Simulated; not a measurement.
# H_i (antibonding, by As) (−1) in a 24-atom cell of As2Ir (P2_1/c), part 2 of 2

Aim: the structure, spin and electronic states of H_i (antibonding, by As) in As2Ir (P2_1/c) with charge −1. The model is a cell of 24 host atoms with 1 H put in.

Plane-wave PAW DFT, PBEsol; relaxation and single points of a defect supercell at fixed charge in a uniform background.

So far: The starting structure; Relaxation, PBEsol.

**3. Levels and charges at this geometry**

Level of this step: plane-wave PAW DFT, PBEsol; single point of a charged defect supercell on the structure relaxed with PBEsol; PAW set soft_1.

Defect states can disperse in a cell of this size, so the energy is taken again at a 2×2×2 shifted mesh, on the relaxed structure. This run also reports how far each state near the gap is spread, and the spin density at the nuclei.

The sampling is now a 2×2×2 shifted mesh.

Input file qm1_M2.point/input.yaml:

```yaml
crystal:
  checkpoint: "../qm1_M2.relax.run"
  host: checkpoint
total_charge: -1
basis:
  ecutwfc: 420
  xc_grid: 2
hamiltonian:
  xc: pbesol
  pseudopotentials: { kind: paw, paw: { folder: soft_1 }, xc_functional: pbe }
kpoints:
  mp_grid: { grid: [2, 2, 2], shift: [0.5, 0.5, 0.5] }
magnetization:
  spin_polarized: true
  initial_magnetization: 2
  spin_locking: { lock_magnetization: hard }
scf:
  occupations: { method: fermi_dirac, width: 0.01 }
  max_iter: 60
output:
  forces: true
  eigenvalues: true
  charged_corrections:
    epsilon: [[19.36, 0.0, -0.27], [0.0, 22.36, 0.0], [-0.27, 0.0, 19.19]]
    static_epsilon: [[26.76, 0.0, -0.14], [0.0, 29.56, 0.0], [-0.14, 0.0, 26.81]]
    defect_position: [0.32942, 0.240022, 0.380176]
  eigenstates: { localisation: true }
  populations: true
  efg: {}
checkpoint:
  read: "../qm1_M2.relax.run"
  write: "../qm1_M2.point.run"
  compress: false
  write_wavefunctions: false
  write_every: 100000
```

Command:

```bash
$ dft run input.yaml --threads 8 --pin off --max-ram 15073MiB --backend cpu --events-out ev --progress --plain --runs-dir out
```

Numbers of over 12 decimals in the logs are rounded to 6 here.

The log of the run:

```text
[...]
crystal.checkpoint: the structure is that of <dir>, a `relax` run, at its step 18: its result, under pbesol at a charge of -1 e; 25 atoms read, 0 with a starting moment; crystal.structure_sha256 for this input is
Ir: output.efg is read without spin–orbit coupling, which moves field gradients at and beside such atoms by some per cent and up to a factor of two; PAW files take it under magnetization.noncollinear and magnetization.spin_orbit
[...]
Crystal: 25 atoms, lattice volume = 417.605 Å³
Basis set: ecut = 420 eV, 8179 PW (Γ), exchange–correlation on 120×96×120 points (8 copies of the dense FFT grid, shifted against one another)
Bands: 228, of which v1, the nominal top of the filled ones, is band 189 counted from 1 (188 counted from 0)
Symmetry: 1 space group operations
[...]
k-points: 4 of 8 (time reversal used)
[...]
Stability of the state it starts from, as read at its close in the collinear treatment: not read negative (Ritz values of 1 − χ₀K, real part plus size of imaginary part, from 1.0 to 1.1, by its mixing steps under no symmetry); [...]
Starting moments: Σ|m| = 2 μB on 25 of 25 sites; this step starts from the density that it was given
[...]
SCF iter   1: F=—  HF=-171421.738277 eV  |F-HF|=—  |Δ(HF+E_count)|=         —  Δρ=4.20e-3 (↑4.20e-3 ↓3.15e-3)  dr2=2.21e-1  dr2_m=1.04e-2  M=2.000 μB ∫|m|=2.019 μB  β_m=0.30  ethr=5.94e-5  ⟨swp⟩=2.0  Hψ=8983  notcnv=0
[...]
spin=Collinear: Kerker preconditioning applied to the charge; magnetization (m = ρ↑ − ρ↓) channel mixes plain (no charge-response kernel on spin).
SCF iter   2: F=—  HF=-171421.709675 eV  |F-HF|=—  |Δ(HF+E_count)|=   2.86e-2  Δρ=2.99e-3 (↑2.99e-3 ↓2.17e-3)  dr2=1.01e-1  dr2_m=5.57e-3  M=2.000 μB ∫|m|=2.019 μB  β_m=0.60  ethr=5.85e-5  ⟨swp⟩=2.0  Hψ=2077  notcnv=0
[...]
SCF iter  10: F=-171421.680547 eV  HF=-171421.680547 eV  |F-HF|=2.60e-8  |Δ(HF+E_count)|=   3.06e-9  Δρ=9.64e-7 (↑9.64e-7 ↓9.44e-7)  dr2=3.94e-8  dr2_m=1.36e-10  M=2.000 μB ∫|m|=2.019 μB  ethr=2.65e-11  ⟨swp⟩=3.0  Hψ=4882  notcnv=0
SCF 1 converged in 10 iterations: F = -171421.680547 eV  dr2 = 3.94e-8
[...]
SCF converged after 10 iterations
[...]
Magnetization: 2.0000 μB (190.0000 up, 188.0000 down)
Absolute magnetization: 2.0069 μB (∫|ρ↑−ρ↓|, with the PAW one-centre terms)
[...]
Per-site moments (μB) at R_I (Å): [(0.028664, 1.011012), (0.020403, 1.014983), (0.020091, 1.008698), [... 22 left out ...]
Free energy (F): -171421.680547 eV
[...]
Internal energy: -171421.676913 eV  (E = F + TS)
E sigma→0 (E₀):  -171421.678730 eV
Entropy (-TS):   -0.003634 eV (-0.145 meV/atom)
Fermi energy:    15.971059 (↑ 16.135506, ↓ 15.224615) eV
[...]
--- Forces (eV/Å), atoms counted from 1 ---
  atom   1  As    -0.15535131    -0.01780100    -0.23947935
  atom   2  As    -0.19878902     0.02455502    -0.26894287
  atom   3  As    -0.11927596    -0.01132230    -0.14276769
  [... 3 atoms left out ...]
  atom   7  As     0.03657622     0.00346060     0.15153250
  [... 1 atom left out ...]
  atom   9  As    -0.14323381     0.00105651    -0.44251835
  [... 1 atom left out ...]
  atom  11  As    -0.41119946     0.12376016    -0.32138915
  [... 1 atom left out ...]
  atom  13  As     0.23623075    -0.02081661     0.42103918
  [... 4 atoms left out ...]
  atom  18  Ir    -0.42402754    -0.15815532    -0.18596997
  atom  19  Ir    -0.30520772    -0.03292711     0.02140547
  [... 2 atoms left out ...]
  atom  22  Ir     0.37845300     0.13623740     0.07114634
  [... 1 atom left out ...]
  atom  24  Ir     0.16151751     0.03695034     0.16306953
  atom  25  H      0.02332304     0.06243506    -0.20265890
  max |Σ_I F_I| component: 9.85e-6 eV/Å
--- PAW observables at the nuclei: V_zz in 10²¹ V/m², potentials from the cell's mean, atoms counted from 1 ---
  [... 4 lines on atoms farther from the defect left out ...]
  atom   3  As V_zz =   +10.356150   η = 0.6604   by run symmetry: allowed
            electrostatic potential = -4522.263158 V   contact ρ = 240909.620676 e/Å³   contact ρ_s (e/Å³): all electrons +2.752660, valence +2.741933
  [... 6 lines on atoms farther from the defect left out ...]
  atom   7  As V_zz =    +7.546451   η = 0.2417   by run symmetry: allowed
[...]
atom   9  As V_zz =   -11.047781   η = 0.1619   by run symmetry: allowed
[...]
atom  11  As V_zz =   -11.170215   η = 0.6001   by run symmetry: allowed
[...]
atom  13  As V_zz =    -7.046976   η = 0.2519   by run symmetry: allowed
[...]
atom  18  Ir V_zz =   +10.584510   η = 0.9484   by run symmetry: allowed
[...]
atom  19  Ir V_zz =   +10.973825   η = 0.2485   by run symmetry: allowed
[...]
atom  22  Ir V_zz =   +10.521454   η = 0.8349   by run symmetry: allowed
[...]
atom  24  Ir V_zz =   +10.591502   η = 0.5879   by run symmetry: allowed
[...]
atom  25  H  V_zz =    -0.456977   η = 0.8392   by run symmetry: allowed
[...]
F Makov-Payne    = n/a  (the rows are of the electrons' constant alone; dft place-levels tells what screens the charge)
[...]
--- Band table (eV; the first three rows and the last of 8) ---
[...]
[... further k-points left out ...]
--- Löwdin populations: 25 sites ---
  site symbol       q [e]    m [muB]
     0     As     15.1127     0.0544
     1     As     15.1224     0.0372
     2     As     15.1258     0.0363
  [... 3 atoms left out ...]
     6     As     15.1237     0.0394
  [... 1 atom left out ...]
     8     As     15.1043     0.0611
  [... 1 atom left out ...]
    10     As     15.0926     0.1120
  [... 1 atom left out ...]
    12     As     15.0963     0.0767
  [... 4 atoms left out ...]
    17     Ir     16.6662     0.1169
    18     Ir     16.6529     0.1499
  [... 2 atoms left out ...]
    21     Ir     16.6654     0.1184
  [... 1 atom left out ...]
    23     Ir     16.6554     0.1435
    24      H      0.9911     0.0073
  spilling = 0.005042 (of n_electrons = 378.000000)
```

It took 31 s on 8 threads of Arm Neoverse V2, shared host; peak memory 3.5 GiB.

Under PBEsol at a 2×2×2 shifted mesh the largest force component on this structure is 0.50 eV/Å, so it isn't at rest in these settings.

From eigenstates.tsv, first k-point; energies on the run's zero. The participation number counts the atoms that a state is spread over, of 25; bands count from 0.

```csv
spin,band,energy (eV),occupation,participation,largest share on,share
down,182,13.791,1.00,16.8,Ir20,0.09
down,183,13.981,1.00,17.7,Ir20,0.11
down,184,14.188,1.00,18.1,Ir19,0.11
down,185,14.290,1.00,22.0,As2,0.08
down,186,14.377,1.00,22.0,Ir23,0.06
down,187,14.610,1.00,22.7,As8,0.06
down,188,15.826,0.00,17.6,Ir19,0.10
down,189,16.038,0.00,20.4,Ir18,0.07
down,190,16.235,0.00,21.1,Ir20,0.07
down,191,16.302,0.00,16.2,Ir18,0.12
down,192,16.361,0.00,19.6,Ir23,0.09
up,184,14.108,1.00,18.4,Ir19,0.11
up,185,14.244,1.00,21.8,As2,0.08
up,186,14.318,1.00,21.7,Ir23,0.07
up,187,14.559,1.00,22.2,As8,0.06
up,188,15.692,1.00,17.5,Ir19,0.10
up,189,15.952,1.00,20.5,Ir18,0.07
up,190,16.150,0.19,21.1,Ir20,0.08
up,191,16.207,0.00,16.1,Ir18,0.13
up,192,16.257,0.00,19.9,Ir23,0.09
up,193,16.356,0.00,20.9,Ir22,0.07
up,194,16.853,0.00,20.3,Ir17,0.09
```

Valence electrons by atom (Löwdin), nearest atoms first, with the excess over far atoms of the same element, which can also hold differences between inequivalent host sites (the log counts sites from 0):

```csv
atom,distance from the centre (Å),electrons,excess
H25,1.23,0.991,-
As13,1.54,15.096,-0.019
Ir19,1.94,16.653,-0.018
As11,1.98,15.093,-0.022
As3,2.48,15.126,0.011
As7,2.67,15.124,0.009
Ir24,2.74,16.655,-0.015
Ir22,2.89,16.665,-0.005
```

The largest moments in the atoms' spheres: Ir21 0.12, Ir17 0.12, Ir23 0.11, Ir22 0.11, Ir18 0.11, Ir20 0.11 μB.

Isotropic hyperfine couplings from the contact spin densities (Fermi contact term with core polarisation, no dipolar part), the largest:

```csv
atom,isotope,distance from the centre (Å),contact spin density (e/Å³),A (MHz)
As7,75As,2.67,3.84,218.7
As1,75As,3.27,3.00,170.9
As6,75As,4.00,2.85,162.0
As3,75As,2.48,2.75,156.6
As4,75As,4.20,2.46,139.9
As5,75As,4.35,2.27,129.2
As2,75As,4.02,2.26,128.8
As8,75As,3.94,2.19,124.5
As16,75As,3.34,1.79,102.0
As11,75As,1.98,1.50,85.5
```

**4. A series in cutoff**

qm1_M2.s0/input.yaml, as its differences from qm1_M2.point/input.yaml of step 3:

```diff
@@ -5,3 +5,3 @@
 basis:
-  ecutwfc: 420
+  ecutwfc: 250
   xc_grid: 2
@@ -26,8 +26,4 @@
     defect_position: [0.32942, 0.240022, 0.380176]
-  eigenstates: { localisation: true }
-  populations: true
-  efg: {}
 checkpoint:
-  read: "../qm1_M2.relax.run"
-  write: "../qm1_M2.point.run"
+  write: "../qm1_M2.s0.run"
   compress: false
```

Single points on the same structure, on Arm Neoverse V2, shared host:

```csv
setting,threads,energy less the last (eV),largest force (eV/Å),SCF cycles,time,peak memory (GiB)
250,8,18.9884,0.597,13,20 s,1.9
350,8,0.1779,0.497,12,28 s,2.8
460,8,0.0175,0.497,12,41 s,4.0
520,8,0.0084,0.497,12,47 s,4.7
600,8,0.0035,0.497,13,65 s,5.5
800,8,0.0000,0.498,13,98 s,7.9
```

From the caveats of place-levels on the PBEsol run of this state at a 2×2×2 shifted mesh, each cut to its opening words:

- charge −1 (2 μB): how wide its charge is, is not read beside other atoms or cores, and a band state would take no correction
- charge −1 (2 μB): the host's ions (past the first shell or, of a walk that freed a part, those that it held) aren't shown at rest: they stand up to 0.072 Å off their sites, 0.82 [...]
- charge −1 (2 μB): its displacements don't fall off away from the defect: farther atoms stand 0.021 Å off the host's places
- charge −1 (2 μB): its moments are held at its close (magnetization.spin_locking), by a field of 0.160 eV a Bohr magneton, and its energy and levels are of the state that this [...]

**5. Results**

```
charge                                                                 : −1
total moment                                                           : 2.00 μB, locked in the input
energy over the lowest state of this charge, uncorrected               : 0.32 eV
energy gained in the first finished relaxation of this state as set up : 1.18 eV, from the start as set up
largest displacement from the places given at the start                : 1.24 Å
neighbours of H25                                                      : Ir 1.77, Ir 1.81, As 2.15, As 2.18, As 2.30, As 2.32 Å
states at the filling edge                                             : filled in part
largest moment in an atom's sphere                                     : 0.12 μB on Ir21; 5 others come within a tenth of that
```

**Reading.** At charge −1 the cell relaxes by 1.18 eV from its start (a figure that depends in part on that start) in its first finished relaxation; after the last one (PBEsol) atoms stand up to 1.24 Å from the places given at the start. place-levels (PBEsol) holds charge −1 at 0 μB (lowest) and 2 μB (0.29 eV over the lowest), and puts (0/−1) at 0.73 eV (no change of the lowest state) above the valence top, with a gap of 0.76 eV. Another run of this charge, with another spin or start, lies 0.32 eV lower under PBEsol at a 2×2×2 shifted mesh, so this is not the ground state. The energy fell by 1.181 eV from the randomly displaced start; against the sites as typed, H25 ends farthest off, by 1.24 Å, once the mean shift is taken out. H25 ends 1.23 Å from where it was put, so the defect's name tells the start alone. Under PBEsol at a 2×2×2 shifted mesh, some levels at the filling edge are filled in part, under a smearing of 0.01 eV. Under PBEsol the spin or a carrier reads as spread out; as far as it is, those hyperfine couplings shrink as the cell grows and aren't those of a centre alone. What this leaves open: the images are only 6.7 Å apart; PBEsol makes the gap too small and tends to spread out bound carriers; spin–orbit coupling, which can matter with heavy atoms, is left out; force components of up to 0.50 eV/Å remain in a run at the final settings.

[Logs are printed without paths, hosts, clocks, repeated set-up lines and the standing remarks that a program may print on its own settings, such as how far it seeks lower states.]

[Hosts, paths, dates, database ids (printed as entryN), source tags and the programs' standing remarks are cut or masked in the printed files.]

[A defect's name tells the site on which it was built; relaxed atoms can leave that site.]

[For some hosts the program warned that the k-mesh of the response run may be too coarse for force constants and the static dielectric constant; such warnings are not shown here.]
